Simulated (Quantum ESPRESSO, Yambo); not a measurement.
Mg2Ge (Fm-3m), treated twice.

The database entry behind the starting cell differs from later determinations by our own check (0.1 to 0.3 % short, probably kX units), so it need not match the best structure at ambient conditions.

The structure is cubic, space group Fm-3m (No. 225). The conventional cell has a = 6.378 Å, b = 6.378 Å, c = 6.378 Å, α = 90.00°, β = 90.00°, γ = 90.00°. Mg has 4 Ge at 2.76 Å nearest. Ge has 8 Mg at 2.76 Å nearest. Farther neighbours are not listed.

```xyz
3
Lattice="0.0000 3.1890 3.1890 3.1890 0.0000 3.1890 3.1890 3.1890 0.0000" Properties=species:S:1:pos:R:3 pbc="T T T"
Mg    1.5945    1.5945    1.5945
Mg    4.7835    4.7835    4.7835
Ge    0.0000    0.0000    0.0000
```

The cell and positions come from the Crystallography Open Database and are kept as given unless a step says otherwise.

The first (Yambo, G0W0 on PBE, norm-conserving files, 4×4×4 mesh, 116 bands, screening to 149.7 eV, Godby-Needs plasmon pole) moved the gap on the mesh from 0.13 eV to 0.43 eV.

Q: What gap does the second give (Yambo, evGW on PBE, norm-conserving files, 4×4×4 mesh, 116 bands, screening to 149.7 eV, Godby-Needs plasmon pole, carried to self-consistency)?

0.53 eV, that is +0.10 eV from the first. Updating W too weakens the screening and widens the gap further.

The 4×4×4 mesh is coarse for this cell, which bears on the long-range parts of exchange and screening.

The many-body steps are scalar-relativistic: spin-orbit coupling is not in them.

Wall times in the study that this comes from, which may hold more runs than are used here (PBE, Mg2Ge, 3 atoms, cutoff 116 Ry), all on 4 MPI ranks of Arm Neoverse V2, shared host:

| program | run | k-mesh | bands | runs | wall time |
| --- | --- | --- | --- | --- | --- |
| Quantum ESPRESSO's pw.x | SCF | 6×6×6 | – | 1 | 13 s |
| Quantum ESPRESSO's pw.x | states at fixed density | 4×4×4 | 116 | 1 | 13 s |

Each time is that of one step. Some steps read the files of earlier runs, which need not all be listed here.

[Paths, hosts, dates, memory and timing lines, banners, echoed tables and standing remarks are left out of the program output.]

[Logs are printed without paths, hosts, clocks, repeated set-up lines and the standing remarks that a program may print on its own settings, such as how far it seeks lower states.]

[Runs of the session that timed out or met a known fault of the program may be left out.]

[Hosts, paths, dates, database ids (printed as entryN), source tags and the programs' standing remarks are cut or masked in the printed files.]

[This study's Quantum ESPRESSO runs used version 7.5.]
